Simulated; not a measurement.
# GeAs (layers cut from the bulk crystal): band gap by G0W0 on PBE, part 2 of 2

Aim: the quasiparticle gap of GeAs (layers cut from the bulk crystal), starting from PBE.

PBE, then G0W0 on it, plane waves, PAW. Known limits of the many-body steps: finite bands, screening cutoff and k mesh; no spin-orbit coupling in G0W0; screening cutoff under 40 eV in some runs; crude mesh.

So far. Step 2 (Relaxing the structure): The program's warnings for this run: xc potential rough in thin density.

## (3) The PBE band structure

Levels along a band path and on the mesh show where this functional puts the band edges.

This step: DFT, PBE, plane waves, PAW; PAW set soft_1.

The cell differs from the one that the last finished run ended in (c 37.200 → 33.400 Å).

File input.yaml:

```yaml
crystal:
  lattice:
    - [3.7769967019, 0.001465152, 0.0]
    - [1.8825768988, 10.9435206287, 0.0]
    - [0.0, 0.0, 33.4]
  atoms:
    - { symbol: As, position: [0.3377932752, 0.3240235495, 0.4238477676] }
    - { symbol: As, position: [0.6803630536, 0.6384978353, 0.4439138007] }
    - { symbol: As, position: [0.9953920771, 0.0086120656, 0.4461584969] }
    - { symbol: Ge, position: [0.7899995234, 0.4194309707, 0.4596190382] }
    - { symbol: Ge, position: [0.4295426329, 0.1405492731, 0.4664212693] }
    - { symbol: Ge, position: [0.1626127638, 0.6742427213, 0.4903504777] }
    - { symbol: Ge, position: [0.0547098829, 0.8904017854, 0.5096495223] }
    - { symbol: Ge, position: [0.7877800137, 0.4240952335, 0.5335787307] }
    - { symbol: Ge, position: [0.4273231233, 0.145213536, 0.5403809618] }
    - { symbol: As, position: [0.2219305696, 0.556032441, 0.5538415031] }
    - { symbol: As, position: [0.5369595931, 0.9261466714, 0.5560861993] }
    - { symbol: As, position: [0.8795293714, 0.2406209572, 0.5761522324] }
  periodic: [true, true, false]
kpoints:
  mp_grid: { grid: [6, 2, 1] }
  band_path:
    path: [[0, 0, 0], [0.5, 0, 0], [0.5, 0.5, 0], [0, 0.5, 0], [0, 0, 0]]
    npoints: 10
hamiltonian:
  xc: pbe
  pseudopotentials: { kind: paw, paw: { folder: soft_1 } }
scf:
  occupations: { method: fermi_dirac, width: 0.02 }
  n_extra_bands: 8
output:
  eigenvalues: true
  forces: true
  stress: true
  write_density: true
  write_potential: true
  elf: true
  volumetric_format: npy
```

Run with:

```console
$ dft run input.yaml --threads 4 --pin off --max-ram 17510MiB --backend cpu --events-out ev --progress --plain --runs-dir out
```

Numbers of over 12 decimals in the logs are rounded to 6 here.

Output:

```text
[...]
Crystal: 12 atoms, lattice volume = 1380.451 Å³
Basis set: ecut = 420 eV, 27097 PW (Γ), exchange–correlation on 54×150×450 points (8 copies of the dense FFT grid, shifted against one another)
Bands: 95, of which v1, the nominal top of the filled ones, is band 87 counted from 1 (86 counted from 0)
Symmetry: 2 space group operations
[...]
k-points: 8 of 12
[...]
SCF iter  11: F=-54907.220454 eV  HF=-54907.220454 eV  |F-HF|=5.24e-9  |Δ(HF+E_count)|=   4.71e-8  Δρ=7.99e-7  dr2=1.39e-8  ethr=5.75e-11  ⟨swp⟩=11.0  Hψ=5124  notcnv=0
SCF 1 converged in 11 iterations: F = -54907.220454 eV  dr2 = 1.39e-8
[...]
NSCF: frozen V_eff on 41 k-points
SCF converged after 11 iterations
Free energy (F): -54907.220454 eV
[...]
Internal energy: -54907.220454 eV  (E = F + TS)
E sigma→0 (E₀):  -54907.220454 eV
Fermi energy:    -4.418245 eV
[...]
--- Forces (eV/Å), atoms counted from 1 ---
  atom   1  As    -0.00070994    -0.00323154    -0.10824934
  atom   2  As    -0.00012732     0.00893372    -0.08327623
  atom   3  As     0.00058067    -0.00822811    -0.08779332
  atom   4  Ge     0.00046774     0.01252422    -0.06317906
  atom   5  Ge    -0.00055407    -0.01809491    -0.06376577
  atom   6  Ge     0.00017954    -0.00522929    -0.01747593
  atom   7  Ge    -0.00017954     0.00522929     0.01747593
  atom   8  Ge     0.00055407     0.01809491     0.06376577
  atom   9  Ge    -0.00046774    -0.01252422     0.06317906
  atom  10  As    -0.00058067     0.00822811     0.08779332
  atom  11  As     0.00012732    -0.00893372     0.08327623
  atom  12  As     0.00070994     0.00323154     0.10824934
  max |Σ_I F_I| component: 5.55e-17 eV/Å
--- 2D stress c σ (N/m, compression-positive) ---
        1.160935       0.000871       0.000000
        0.000871       1.156224       0.000000
        0.000000       0.000000       0.000000
  P = ½ c Tr σ = 1.1586 N/m
--- Band table (eV; the first three rows and the last of 8) ---
  k-point 0: bands = [... 83 lower, -5.7486, -5.6707, -5.5547, -5.4732, -3.6729, -3.6587, -3.4316, -3.1121, ... 4 higher]
  k-point 1: bands = [... 83 lower, -5.6566, -5.4891, -5.3806, -5.1532, -3.6357, -3.5838, -3.3944, -3.0992, ... 4 higher]
  k-point 2: bands = [... 83 lower, -6.2004, -5.9431, -5.7812, -5.5366, -2.9690, -2.7760, -2.5634, -2.5029, ... 4 higher]
  k-point 7: bands = [... 83 lower, -6.6467, -6.5803, -6.1725, -6.1332, -3.5817, -3.3561, -3.2851, -2.6587, ... 4 higher]
```

It took 51 s on 4 threads of Intel Xeon Platinum 8488C (Sapphire Rapids), shared host; peak memory 4.6 GiB.

The column dr2 measures how far the density is from self-consistency, as an energy; F and HF (Harris–Foulkes) agree once it is small.

This step gave:

```yaml
filled_bands: 87
gap: 1.480 eV
valence_top_at: Y
conduction_bottom_at: Γ
least_direct_gap: 1.517 eV
cell_height: 33.4 Å
thickness_between_outer_atoms: 5.087 Å
ionisation_potential_top_face: 5.153 eV
electron_affinity_top_face: 3.673 eV
```

Over mesh and path the gap is 1.480 eV, from k = (0.000, 0.500, 0.000) to k = Γ. The least direct gap found is 1.517 eV, at k = (0.000, 0.500, 0.000).

The electronic bands at the labelled points (eV, zero at the top of the highest nominally filled band):

```
  point  band 84  band 85  band 86  band 87  band 88  band 89  band 90  band 91
      Γ    -0.60    -0.52    -0.40    -0.32     1.48     1.49     1.72     2.04
halfway    -1.17    -1.02    -0.85    -0.59     2.06     2.26     2.33     2.60
      X    -1.49    -1.43    -1.02    -0.98     1.57     1.80     1.87     2.49
halfway    -1.55    -1.50    -0.99    -0.98     1.62     1.73     1.87     2.55
      S    -1.49    -1.43    -1.02    -0.98     1.57     1.80     1.87     2.49
halfway    -1.23    -1.06    -0.80    -0.55     1.88     1.96     2.23     2.65
      Y    -0.50    -0.34    -0.23     0.00     1.52     1.57     1.76     2.05
halfway    -0.52    -0.51    -0.28    -0.21     1.55     1.61     1.86     2.02
      Γ    -0.60    -0.52    -0.40    -0.32     1.48     1.49     1.72     2.04
```

Electrostatic potential energy in the ca plane at fractional y = 0.141, with atoms of Ge within 0.2 Å of it. With pseudopotentials it is smooth inside the atoms' cores, unlike the true potential.

Values in eV, 6 rows by 16 columns, each cell a mean:
```
  0   0   0  -1  -3  -3  -2  -2  -6  -7  -1   0   0   0   0   0
  0   0   0  -1  -4 -10  -4  -8  -8  -4  -1   0   0   0   0   0
  0   0   0  -1 -12 -25 -12 -22 -21  -3  -1   0   0   0   0   0
  0   0   0  -1 -15 -24 -16 -24 -23  -4   0   0   0   0   0   0
  0   0   0  -1  -8 -21  -8 -17 -15  -3  -1   0   0   0   0   0
  0   0   0  -1  -3  -5  -2  -4  -6  -5  -1   0   0   0   0   0
```
Columns run along c (16.0 Å, from fractional 0.31 to 0.79 of the cell; values clipped at the 3rd and 97th percentile), rows up along a (3.8 Å). Atoms in or near the plane, at fractional coordinates: Ge at (0.47, 0.43), Ge at (0.54, 0.43).

Valence density in the ca plane at fractional y = 0.141, with atoms of Ge within 0.2 Å of it. It is the smooth field of the valence electrons, not physical close to the nuclei.

Values in e/Å³, 6 rows by 16 columns, each cell a mean:
```
 0  0  0  0  0  0  0  0  0  0  0  0  0  0  0  0
 0  0  0  0  0  0  0  0  0  0  0  0  0  0  0  0
 0  0  0  0  0  0  0  0  6  1  2  5  0  0  0  0
 0  0  0  0  0  0  0  0 17  2  5 14  0  0  0  0
 0  0  0  0  0  0  0  0  1  0  1  1  0  0  0  0
 0  0  0  0  0  0  0  0  0  0  0  0  0  0  0  0
```
Columns run along c (16.0 Å, from fractional 0.21 to 0.69 of the cell), rows up along a (3.8 Å). Atoms in or near the plane, at fractional coordinates: Ge at (0.47, 0.43), Ge at (0.54, 0.43).

## (4) G0W0 on the 4×2×1 mesh

G0W0 replaces the xc potential by a self-energy built once from the orbitals of the start. Levels are corrected in the window of bands that the input names, at points of the mesh.

This step: G0W0 on PBE, plane waves, PAW; PAW set soft_1.

input.yaml: that of step 3 with these lines changed.

```diff
@@ -20,6 +20,3 @@
 kpoints:
-  mp_grid: { grid: [6, 2, 1] }
-  band_path:
-    path: [[0, 0, 0], [0.5, 0, 0], [0.5, 0.5, 0], [0, 0.5, 0], [0, 0, 0]]
-    npoints: 10
+  mp_grid: { grid: [4, 2, 1] }
 hamiltonian:
@@ -28,11 +25,9 @@
 scf:
-  occupations: { method: fermi_dirac, width: 0.02 }
-  n_extra_bands: 8
-output:
-  eigenvalues: true
-  forces: true
-  stress: true
-  write_density: true
-  write_potential: true
-  elf: true
-  volumetric_format: npy
+  occupations: { method: fixed }
+  convergence: { dr2_threshold: 1.0e-10 }
+gw:
+  n_empty_bands: 946
+  ecut_chi: 45.0
+  qp_bands: [v4, c4]
+  qp_kpoints: band_edges
+  screening: { model: contour_deformation }
```

Output:

```text
[...]
Crystal: 12 atoms, lattice volume = 1380.451 Å³
Basis set: ecut = 420 eV, 27097 PW (Γ)
Bands: 105, of which v1, the nominal top of the filled ones, is band 87 counted from 1 (86 counted from 0)
Symmetry: 2 space group operations
[...]
k-points: 6 of 8
[...]
SCF iter  15: F=-54906.993803 eV  HF=-54906.993803 eV  |F-HF|=1.46e-10  |Δ(HF+E_count)|=  1.16e-10  Δρ=3.15e-8  dr2=2.74e-11  ethr=1.00e-12  ⟨swp⟩=19.7  Hψ=3259  notcnv=0
SCF 1 converged in 15 iterations: F = -54906.993803 eV  dr2 = 2.74e-11
[...]
G₀W₀ screening: q 1/6
[... further progress lines ...]
[...]
SCF converged after 15 iterations
Free energy (F): -54906.993803 eV
[...]
Internal energy: -54906.993803 eV  (E = F + TS)
E sigma→0 (E₀):  -54906.993803 eV
Fermi energy:    -5.129688 eV
[...]
--- Band table (eV; the first three rows and the last of 6) ---
  k-point 0: bands = [... 83 lower, -5.7212, -5.6452, -5.5287, -5.4528, -3.6515, -3.6372, -3.4106, -3.0907, ... 14 higher]
  k-point 1: bands = [... 83 lower, -5.6307, -5.4688, -5.3536, -5.1297, -3.6146, -3.5631, -3.3717, -3.0771, ... 14 higher]
  k-point 2: bands = [... 83 lower, -6.2962, -6.1464, -5.9820, -5.7218, -3.0666, -2.8707, -2.7972, -2.5325, ... 14 higher]
  k-point 5: bands = [... 83 lower, -6.6243, -6.5569, -6.1507, -6.1113, -3.5587, -3.3321, -3.2630, -2.6380, ... 14 higher]
  ° read free of the cell's end (the report's vacuum.weakly_bound_levels)
--- G₀W₀: contour deformation, 6 samples at zero and on the imaginary axis and 1 off it, 8 q-points, 946 empty bands' worth ---
  eigenvalues of the whole cell's RPA ε∞ on this k-mesh (on a slab, of 1 + 4πα/V) = 1.1872, 3.7748, 4.9386; static W/v taken at q = 0 is 0.452221
  gw.qp_kpoints: band_edges: 5 of 6 stored k-points solved, in 1 pass; an edge of the gap read off the rows below is read off those points alone
    valence top: of the k-points left out ik 2 came nearest to being solved in a further pass, in band 87 (counted from 1, as in the quasiparticle table): it holds the edge there only if its correction is more favourable than any solved in that band by at least 0.592 eV; those differ by 0.114 eV
    conduction bottom: of the k-points left out ik 2 came nearest to being solved in a further pass, in band 88 (counted from 1, as in the quasiparticle table): it holds the edge there only if its correction is more favourable than any solved in that band by at least 0.551 eV; those differ by 0.140 eV
    ik  band        ε_KS         Σx   Σc(E_QP)       V_xc       Z   E_QP_lin       E_QP  E_QP is
     0    84     -5.7212   -16.1063     1.5913   -14.3006  0.7310    -5.9369    -5.9355  root
     0    85     -5.6452   -16.1743     1.5380   -14.4229  0.7317    -5.8598    -5.8585  root
     0    86     -5.5287   -16.1620     1.5400   -14.4166  0.7331    -5.7354    -5.7341  root
     0    87     -5.4528   -14.4869     1.2701   -12.9534  0.7319    -5.7183    -5.7163  root
     0    88     -3.6515    -9.1914    -3.1671   -12.9482  0.7509    -3.0510    -3.0618  root
     0    89     -3.6372    -8.2935    -3.1361   -11.8986  0.7481    -3.1615    -3.1681  root
     0    90     -3.4106    -9.4715    -3.0976   -13.1738  0.7395    -2.7936    -2.8058  root
     0    91     -3.0907    -8.4200    -3.3212   -12.2482  0.7435    -2.5751    -2.5837  root
     1    84     -5.6307   -16.1937     1.5554   -14.4263  0.7317    -5.8439    -5.8426  root
     1    85     -5.4688   -14.6084     1.2977   -13.0643  0.7308    -5.7171    -5.7153  root
     1    86     -5.3536   -16.2285     1.4696   -14.5753  0.7345    -5.5381    -5.5372  root
     1    87     -5.1297   -15.4405     1.1534   -14.1212  0.7409    -5.2963    -5.2956  root
     1    88     -3.6146    -9.3249    -2.9811   -12.8808  0.7435    -3.0295    -3.0399  root
     1    89     -3.5631    -9.1457    -3.0637   -12.7884  0.7485    -2.9737    -2.9843  root
     1    90     -3.3717    -8.3278    -3.2904   -12.1003  0.7466    -2.8822    -2.8895  root
     1    91     -3.0771    -9.0339    -3.4714   -13.1235  0.7444    -2.4457    -2.4588  root
     3    84     -6.3629   -15.1112     1.7364   -13.0840  0.7182    -6.6567    -6.6537  root
     3    85     -6.1890   -15.2960     1.6484   -13.3827  0.7212    -6.4562    -6.4539  root
     3    86     -5.9259   -15.2490     1.4863   -13.5156  0.7287    -6.1747    -6.1729  root
     3    87     -5.6841   -15.0011     1.4439   -13.3030  0.7275    -5.9403    -5.9383  root
     3    88     -3.2499    -8.0789    -3.1595   -11.6875  0.7486    -2.7946    -2.8007  root
     3    89     -3.1732    -8.1694    -3.1897   -11.8209  0.7478    -2.7048    -2.7114  root
     3    90     -2.8995    -9.3578    -3.2209   -13.2077  0.7382    -2.2565    -2.2705  root
     3    91     -2.4801    -9.3779    -3.2963   -13.3119  0.7365    -1.8271    -1.8425  root
     4    84     -6.6246   -15.2382     1.8955   -13.0394  0.7086    -6.9316    -6.9278  root
     4    85     -6.5565   -15.3667     1.6832   -13.4122  0.7250    -6.8301    -6.8278  root
     4    86     -6.1504   -15.1301     1.6447   -13.2137  0.7202    -6.4245    -6.4220  root
     4    87     -6.1116   -15.0593     1.6393   -13.1404  0.7200    -6.3939    -6.3913  root
     4    88     -3.5593    -9.0311    -3.0352   -12.6196  0.7448    -2.9965    -3.0061  root
     4    89     -3.3304    -9.3036    -3.1000   -12.9785  0.7450    -2.7452    -2.7556  root
     4    90     -3.2621    -8.8869    -3.1514   -12.6093  0.7412    -2.6802    -2.6912  root
     4    91     -2.6392    -7.7106    -3.3477   -11.4463  0.7445    -2.2462    -2.2511  root
     5    84     -6.6243   -15.2389     1.8960   -13.0395  0.7086    -6.9313    -6.9276  root
     5    85     -6.5569   -15.3708     1.6854   -13.4140  0.7250    -6.8307    -6.8283  root
     5    86     -6.1507   -15.1307     1.6454   -13.2135  0.7202    -6.4250    -6.4225  root
     5    87     -6.1113   -15.0600     1.6400   -13.1403  0.7200    -6.3936    -6.3910  root
     5    88     -3.5587    -9.0336    -3.0331   -12.6200  0.7449    -2.9959    -3.0055  root
     5    89     -3.3321    -9.3009    -3.1007   -12.9765  0.7450    -2.7469    -2.7573  root
     5    90     -3.2630    -8.8871    -3.1524   -12.6101  0.7412    -2.6815    -2.6925  root
     5    91     -2.6380    -7.7110    -3.3471   -11.4459  0.7445    -2.2452    -2.2501  root
```

The job ended after 19 min (4 threads; peak memory 11 GiB; 72 min of CPU time).

This step gave:

```yaml
bands_summed: 1033
plane_waves_in_the_screening_matrix: 909
q_points_in_the_mesh: 8
g0w0_gap_over_the_corrected_points: 2.127 eV
k_of_the_valence_top: 0, -0.5, 0
k_of_the_conduction_bottom: 0, 0, 0
starting_gap_on_the_mesh: 1.478 eV
z_at_the_valence_top: 0.7409
z_at_the_conduction_bottom: 0.7481
least_direct_g0w0_gap_over_the_corrected_points: 2.256 eV
```

Over 5 of 6 irreducible mesh points the G0W0 gap is 2.127 eV, from k = (0.000, -0.500, 0.000) to k = Γ. The PBE gap of this run on the mesh is 1.478 eV. Other states bound it: the two that bound the G0W0 gap lie 1.492 eV apart in PBE, so state for state the correction is 2.127 − 1.492 = +0.635 eV, while gap against gap it is 2.127 − 1.478 = +0.649 eV. The start of this run differs from the step before in mesh (6×2×1 and 4×2×1).

Labels follow the order of the start: v1 is the top filled band, c1 the lowest empty one; levels that stay degenerate share a row, the window can cut a multiplet, doubted levels are not marked in this list, bands outside the window were not corrected, and the list may be a part of the corrected levels. The levels before and after the correction (eV, zero at the valence-band top of each column):

|  | conduction bottom | valence top |
| --- | --- | --- |
| Kohn-Sham | 1.48 | 0.00 |
| G0W0 | 2.13 | 0.00 |

```csv
,level,occupation,energy (eV)
Kohn-Sham,Γ v3,2,-0.515
Kohn-Sham,Γ v2,2,-0.399
Kohn-Sham,Γ v1,2,-0.323
Kohn-Sham,Γ c1,0,1.478
Kohn-Sham,Γ c2,0,1.493
Kohn-Sham,Γ c3,0,1.719
Kohn-Sham,(0 -0.5 0) v3,2,-0.339
Kohn-Sham,(0 -0.5 0) v2,2,-0.224
Kohn-Sham,(0 -0.5 0) v1,2,0.000
Kohn-Sham,(0 -0.5 0) c1,0,1.515
Kohn-Sham,(0 -0.5 0) c2,0,1.567
Kohn-Sham,(0 -0.5 0) c3,0,1.758
G0W0,Γ v3,2,-0.563
G0W0,Γ v2,2,-0.439
G0W0,Γ v1,2,-0.421
G0W0,Γ c1,0,2.234
G0W0,Γ c2,0,2.127
G0W0,Γ c3,0,2.490
G0W0,(0 -0.5 0) v3,2,-0.420
G0W0,(0 -0.5 0) v2,2,-0.242
G0W0,(0 -0.5 0) v1,2,0.000
G0W0,(0 -0.5 0) c1,0,2.256
G0W0,(0 -0.5 0) c2,0,2.311
G0W0,(0 -0.5 0) c3,0,2.406
```

The parts of the quasiparticle energy for the two states that bound the G0W0 gap, in eV on the run's own scale (QP = start + Σx + Σc − Vxc, with Σc at the quasiparticle energy):

```csv
edge,k,band,start,Σx,Σc,Vxc,Z,QP
valence top,"(0.000, -0.500, 0.000)",87,−5.130,−15.441,1.153,−14.121,0.741,−5.296
conduction bottom,Γ,89,−3.637,−8.293,−3.136,−11.899,0.748,−3.168
```

## (5) Side by side

Each gap is the least one over the points named; times are wall times on shared hosts, not benchmarks. A G0W0 time includes the run's own self-consistent start. Rows marked * are further runs, not shown as steps, whose inputs differ from the G0W0 step on the same start in the columns given; solver thresholds can differ too. Symmetry makes (0.000, 0.500, 0.000) and (0.000, -0.500, 0.000) one point.

```csv
level,mesh,"files, cutoff","bands summed, screening",points,gap (eV),valence top,conduction bottom,least direct gap (eV),time
PBE,6×2×1,"soft_1 PAW, 420 eV",-,mesh and path,1.480,"(0.000, 0.500, 0.000)",Γ,1.517,51 s
G0W0@PBE*,4×2×1,"soft_1 PAW, 420 eV","242, 13.5 eV",5 of 6 irreducible mesh points,2.037,"(0.000, -0.500, 0.000)",Γ,2.162,2.6 min
G0W0@PBE*,4×2×1,"soft_1 PAW, 420 eV","526, 27 eV",5 of 6 irreducible mesh points,2.038,"(0.000, -0.500, 0.000)",Γ,2.175,5.3 min
G0W0@PBE,4×2×1,"soft_1 PAW, 420 eV","1033, 45 eV",5 of 6 irreducible mesh points,2.127,"(0.000, -0.500, 0.000)",Γ,2.256,19 min
G0W0@PBE*,2×2×1,"soft_1 PAW, 420 eV","526, 27 eV",all 4 irreducible mesh points,1.754,"(0.000, -0.500, 0.000)",Γ,1.831,2.7 min
```

## (6) What came out

```yaml
pbe_gap_over_mesh_and_path: 1.480 eV, from k = (0.000, 0.500, 0.000) to k = Γ
g0w0_pbe_gap_over_5_of_6_irreducible_mesh_points: 2.127 eV, from k = (0.000, -0.500, 0.000) to k = Γ
gw_settings: 4×2×1 mesh, 946 empty bands, screening to 45 eV, PAW set soft_1 files
known_limits: finite bands, screening cutoff and k mesh; no spin-orbit coupling in G0W0; screening cutoff under 40 eV in some runs; crude mesh
```

In words: Over 5 of 6 irreducible mesh points the G0W0 gap is 2.127 eV, from k = (0.000, -0.500, 0.000) to k = Γ. The PBE gap of this run on the mesh is 1.478 eV. Other states bound it: the two that bound the G0W0 gap lie 1.492 eV apart in PBE, so state for state the correction is 2.127 − 1.492 = +0.635 eV, while gap against gap it is 2.127 − 1.478 = +0.649 eV. The valence state moves by −5.296 − (−5.130) = −0.166 eV and the conduction state by −3.168 − (−3.637) = +0.469 eV, on the run's own scale; with 242 bands the edge states move by +0.353 and +0.897 eV, so the split between the edges depends on the bands and cutoff. Both edges that PBE shows over mesh and path lie at k points where levels were corrected. Levels at other points were not corrected, so a lower G0W0 gap elsewhere in the zone is not ruled out. From 242 bands and 13.5 eV to 1033 bands and 45 eV the gap moves by 2.127 − 2.037 = +0.090 eV (rung by rung 2.037, 2.038, 2.127 eV); bands and screening cutoff rise together, so their parts are not told apart. A line in one over the bands through the two highest rungs gives 2.127 + (2.127 − 2.038) × 526 / (1033 − 526) = 2.219 eV, and through the pair below 2.038 + (2.038 − 2.037) × 242 / (526 − 242) = 2.039 eV. The two differ by 0.180 eV, not under the 0.030 eV asked, so the law does not hold well over these rungs and the limit is not known. With the 2×2×1 mesh in place of the 4×2×1 mesh and all else as in the G0W0@PBE row with 526 bands, the gap differs by 1.754 − 2.038 = −0.284 eV, and that of the start by 1.460 − 1.478 = −0.018 eV. The G0W0 runs are scalar-relativistic. G0W0 is shown with one set of atomic data (soft_1 PAW), so the error from the files is not known here. A screening cutoff under 40 eV is crude: G0W0@PBE with 242 bands at 13.5 eV and G0W0@PBE with 526 bands at 27 eV. The 2×2×1 mesh is crude for this cell: the images of its supercell lie only 8 Å apart. Failed or unusable runs on PBE in this series, left out of the table: PBE+SOC (6×2×1 mesh, soft_1 PAW files, 420 eV) reached its time limit after 6.9 min.

[Paths, hosts, dates, memory and timing lines, banners, echoed tables and standing remarks are left out of the program output.]

[Logs are printed without paths, hosts, clocks, repeated set-up lines and the standing remarks that a program may print on its own settings, such as how far it seeks lower states.]

[Runs of the session that timed out or met a known fault of the program may be left out.]

[Cells called generated may have been cut or substituted from an entry of the Crystallography Open Database or the Materials Project.]

[Hosts, paths, dates, database ids (printed as entryN), source tags and the programs' standing remarks are cut or masked in the printed files.]
